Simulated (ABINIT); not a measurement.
# Quasiparticle gap of AgBr (Bromargyrite) in ABINIT, part 3 of 3

Aim: the G0W0 gap of AgBr (Bromargyrite) on PBE, step by step.

ABINIT 10.8.3; PBE and many-body steps on it, plane waves. Known limits of the many-body steps: not at the basis limit; d shell near the gap, gap tends to lie low; no spin-orbit coupling; coarse k mesh.

So far. Step 4 (Empty states on the mesh, 4×4×4 mesh, 130 bands): On this mesh the gap is 0.676 eV. Step 5 (Screening, 4×4×4 mesh, 122 bands, screening to 163.3 eV): Local fields lower ε∞ by 8 %. On a Γ-centred mesh this coarse the value itself is usually too large, while a short band sum pulls it down.

**6. Self-energy, 4×4×4 mesh, 122 bands, screening to 163.3 eV**

The self-energy is evaluated for the states that the input lists, and the levels follow from it, in one-shot runs by the linearised quasiparticle equation.

This step: G0W0 on PBE, plane waves, norm-conserving pseudopotentials.

run.abi reads:

```
acell 3*1.0 Angstrom
rprim 
  0.000000000000 2.887250000000 2.887250000000
  2.887250000000 0.000000000000 2.887250000000
  2.887250000000 2.887250000000 0.000000000000
ntypat 2
znucl 47 35
natom 2
typat 1 2
xred 
  0.000000000000 0.000000000000 0.000000000000
  0.500000000000 0.500000000000 0.500000000000
pp_dirpath "pseudos"
pseudos "Ag.upf, Br.upf"
ecut 37
ngkpt 4 4 4
nshiftk 1
shiftk 0 0 0
kptopt 1
chksymbreak 0
istwfk *1
occopt 1
irdwfk 1
optdriver 4
nband 122
gwcalctyp 0
ecutsigx 37
symsigma 1
nkptgw 2
kptgw 
  0.5000000000 0.0000000000 0.0000000000
  0.0000000000 0.0000000000 0.0000000000
bdgw 
  12 15
  11 17
ecuteps 6
irdscr 1
ppmodel 1
indata_prefix "in"
outdata_prefix "out"
tmpdata_prefix "tmp"
```

Run with:

```sh
$ OMP_NUM_THREADS=1 mpirun -n 8 abinit run.abi > log
```

Numbers of over 12 decimals in the logs are rounded to 6 here.

Output:

```text
.Version 10.8.3 of ABINIT. v10.8.2 released Aug 2026.

 Symmetries : space group Fm -3 m (#225); Bravais cF (face-center cubic)
[... echo of the input left out ...]
== DATASET  1 ==================================================================
-   mpi_nproc: 8, omp_nthreads: 1 (-1 if OMP is not activated)

--- !DatasetInfo
iteration_state: {dtset: 1, }
dimensions: {natom: 2, nkpt: 8, mband: 122, nsppol: 1, nspinor: 1, nspden: 1, mpw: 3512, }
cutoff_energies: {ecut:  37.0, pawecutdg:  -1.0, }
electrons: {nelect:   2.60000000E+01, charge:   0.00000000E+00, occopt:   1.00000000E+00, tsmear:   1.00000000E-02, }

 SIGMA: Calculation of the GW corrections

 Based on a program developped by R.W. Godby, V. Olevano, G. Onida, and L. Reining.
 Incorporated in ABINIT by V. Olevano, G.-M. Rignanese, and M. Torrent.
.Using double precision arithmetic ; gwpc =  8

[... cell and pseudopotentials left out ...]
--------------------------------------------------------------------------------

 ==== K-mesh for the wavefunctions ====
 Number of points in the irreducible wedge :     8
[... list of points left out ...]
 Together with 48 symmetry operations and time-reversal symmetry
 yields    64 points in the full Brillouin Zone.

 ==== Q-mesh for screening function ====
 Number of points in the irreducible wedge :     8
[... list of points left out ...]
 Together with 48 symmetry operations and time-reversal symmetry
 yields    64 points in the full Brillouin Zone.

 vcoul_init : cutoff-mode = AUXILIARY_FUNCTION
 q-points for optical limit:   1
     1)      0.000010    0.000020    0.000030
 setmesh: FFT mesh size selected  =    45x   45x   45
          total number of points  =        91125

 Number of electrons calculated from density =   26.0000; Expected =   26.0000
 average of density, n =  0.080038
 r_s =    1.4395
 omega_plasma =   27.2899 [eV]

 === KS Band Gaps ===
  >>>> For spin  1
   Minimum direct gap =   2.5442 [eV], located at k-point      :   0.0000  0.0000  0.0000
   Fundamental gap    =   0.6764 [eV], Top of valence bands at :   0.5000  0.0000  0.0000
                                       Bottom of conduction at :   0.0000  0.0000  0.0000
 SIGMA fundamental parameters:
 PLASMON POLE MODEL  1
 number of plane-waves for SigmaX                 3479
 number of plane-waves for SigmaC and W            259
 number of plane-waves for wavefunctions          3479
 number of bands                                   122
 number of independent spin polarizations            1
 number of spinorial components                      1
 number of k-points in IBZ                           8
 number of q-points in IBZ                           8
 number of symmetry operations                      48
 number of k-points in BZ                           64
 number of q-points in BZ                           64
 number of frequencies for dSigma/dE                 9
 frequency step for dSigma/dE [eV]                0.25
 number of omega for Sigma on real axis              0
 max omega for Sigma on real axis  [eV]           0.00
 zcut for avoiding poles [eV]                     0.10

 EPSILON^-1 parameters (SCR file):
 dimension of the eps^-1 matrix on file            259
 dimension of the eps^-1 matrix used               259
 number of plane-waves for wavefunctions          3479
 number of bands                                   122
 number of q-points in IBZ                           8
 number of frequencies                               2
 number of real frequencies                          1
 number of imag frequencies                          1

 matrix elements of self-energy operator (all in [eV])

 Perturbative Calculation

--- !SelfEnergy_ee
iteration_state: {dtset: 1, }
kpoint     : [   0.500,    0.000,    0.000, ]
spin       : 1
KS_gap     :    3.789
QP_gap     :    4.572
Delta_QP_KS:    0.783
data: !SigmaeeData |
     Band     E0 <VxcDFT>   SigX SigC(E0)      Z dSigC/dE  Sig(E)    E-E0       E
       12   4.662 -19.756 -24.013   3.412   0.797  -0.255 -20.429  -0.673   3.989
       13   4.662 -19.756 -24.013   3.412   0.797  -0.255 -20.429  -0.673   3.989
       14   8.451  -8.729  -4.696  -3.901   0.832  -0.202  -8.619   0.110   8.561
       15  11.151 -13.263  -7.266  -5.042   0.799  -0.252 -12.500   0.763  11.914

--- !SelfEnergy_ee
iteration_state: {dtset: 1, }
kpoint     : [   0.000,    0.000,    0.000, ]
spin       : 1
KS_gap     :    2.544
QP_gap     :    3.696
Delta_QP_KS:    1.152
data: !SigmaeeData |
     Band     E0 <VxcDFT>   SigX SigC(E0)      Z dSigC/dE  Sig(E)    E-E0       E
       11   2.794 -13.189 -16.662   2.376   0.797  -0.255 -14.063  -0.874   1.920
       12   2.794 -13.189 -16.662   2.376   0.797  -0.255 -14.063  -0.874   1.920
       13   2.794 -13.189 -16.662   2.376   0.797  -0.255 -14.063  -0.874   1.920
       14   5.338 -10.519  -6.429  -3.753   0.826  -0.211 -10.241   0.278   5.616
       15  14.594 -11.297  -6.448  -4.313   0.819  -0.221 -10.858   0.440  15.034
       16  14.594 -11.297  -6.448  -4.313   0.819  -0.221 -10.858   0.440  15.034
       17  14.594 -11.297  -6.448  -4.313   0.819  -0.221 -10.858   0.440  15.034

== END DATASET(S) ==============================================================
================================================================================

 -outvars: echo values of variables after computation  --------
           etotal      0.0000000000E+00
            nband         122
             nkpt           8
          spgroup         225
 [... the other variables as echoed above ...]

 Calculation completed.
```

It took 7.5 s on 8 MPI ranks of Arm Neoverse V2, shared host; peak memory 1.5 GiB; 59 s of CPU time.

This step gave:

```yaml
g0w0_gap_on_the_points_computed: 1.627 eV
starting_gap_on_the_mesh: 0.6764 eV
k_of_the_valence_top: 0.5, 0, 0
k_of_the_conduction_bottom: 0, 0, 0
z_at_the_valence_top: 0.797
z_at_the_conduction_bottom: 0.826
least_direct_g0w0_gap_on_the_computed_points: 3.696 eV
```

The gap on the mesh goes from 0.68 eV to 1.63 eV, a correction of +0.95 eV.

Limits: finite bands, cutoff and mesh; d shell near the gap, gap tends to lie low; no spin-orbit coupling; coarse k mesh. v1 is the top filled band, c1 the lowest empty one. Levels before and after the correction, in eV, zero at the valence-band top of each column:

```
           conduction bottom  valence top
Kohn-Sham               0.68         0.00
     G0W0               1.63         0.00
```

```
                     level  energy (eV)
Kohn-Sham  (0.5 0 0) v2-v1        0.000
Kohn-Sham     (0.5 0 0) c1        3.789
Kohn-Sham     (0.5 0 0) c2        6.489
Kohn-Sham          Γ v3-v1       -1.868
Kohn-Sham             Γ c1        0.676
Kohn-Sham          Γ c2-c4        9.932
     G0W0  (0.5 0 0) v2-v1        0.000
     G0W0     (0.5 0 0) c1        4.572
     G0W0     (0.5 0 0) c2        7.925
     G0W0          Γ v3-v1       -2.069
     G0W0             Γ c1        1.627
     G0W0          Γ c2-c4       11.045
```

**7. Where the time went**

Times are wall times on 8 MPI ranks of Arm Neoverse V2, shared host, good to a factor of about two.

```
                          step   time  share  memory (GiB)
                  ground state  6.4 s    9 %          0.66
bands along the symmetry lines  9.1 s   13 %          0.59
      empty states on the mesh   29 s   41 %           5.7
                     screening   18 s   26 %           1.6
                   self-energy  7.5 s   11 %           1.5
```

**8. Summary of results**

* PBE gap: 0.68 eV, indirect
* G0W0 gap on the mesh: 1.63 eV
* GW settings: 4×4×4 mesh, 122 bands, screening to 163.3 eV, Godby-Needs plasmon pole
* known limits: not at the basis limit; d shell near the gap, gap tends to lie low; no spin-orbit coupling; coarse k mesh

G0W0 moves the gap on the mesh from 0.68 eV to 1.63 eV (+0.95 eV), with Z of 0.80 and 0.83 at the edges. Local fields lower the RPA ε∞ on this mesh from 7.27 to 6.72; a Γ-centred mesh this coarse tends to raise both, most where the direct gap is narrow, while a short band sum lowers them. Only 2 of the mesh's irreducible points were corrected, so a valley elsewhere could overtake. The dearest step here is «empty states on the mesh». Bands and cutoff are finite, so the gap is not at the basis limit. The miss can reach some tenths of an eV and take either sign; the mesh is an error of its own. In the G0W0 run levels were corrected at 2 k points alone, so a gap called «on the mesh» is the least over those, and an edge elsewhere would be missed. The 4×4×4 mesh is coarse for this cell, which bears on the long-range parts of exchange and screening. A d shell, filled or nearly so, lies near the gap. One-shot GW converges very slowly in bands there, not always from below, and on a semilocal start the gap tends to come out low; starts rich in exact exchange can overshoot instead. The many-body steps are scalar-relativistic: spin-orbit coupling is not in them.

[Paths, hosts, dates, memory and timing lines, banners, echoed tables and standing remarks are left out of the program output.]

[Logs are printed without paths, hosts, clocks, repeated set-up lines and the standing remarks that a program may print on its own settings, such as how far it seeks lower states.]

[Runs of the session that timed out or met a known fault of the program may be left out.]

[Hosts, paths, dates, database ids (printed as entryN), source tags and the programs' standing remarks are cut or masked in the printed files.]

[G0W0 gaps are taken among the corrected bands and points alone; a level outside them can change the order at an edge.]

[Where the unnamed code stands beside ABINIT at settings called matched, ABINIT's density can come from a denser mesh and the files from another edition; pairs whose starting gaps differed by over 0.03 eV were left out, so agreement reads better than it is.]
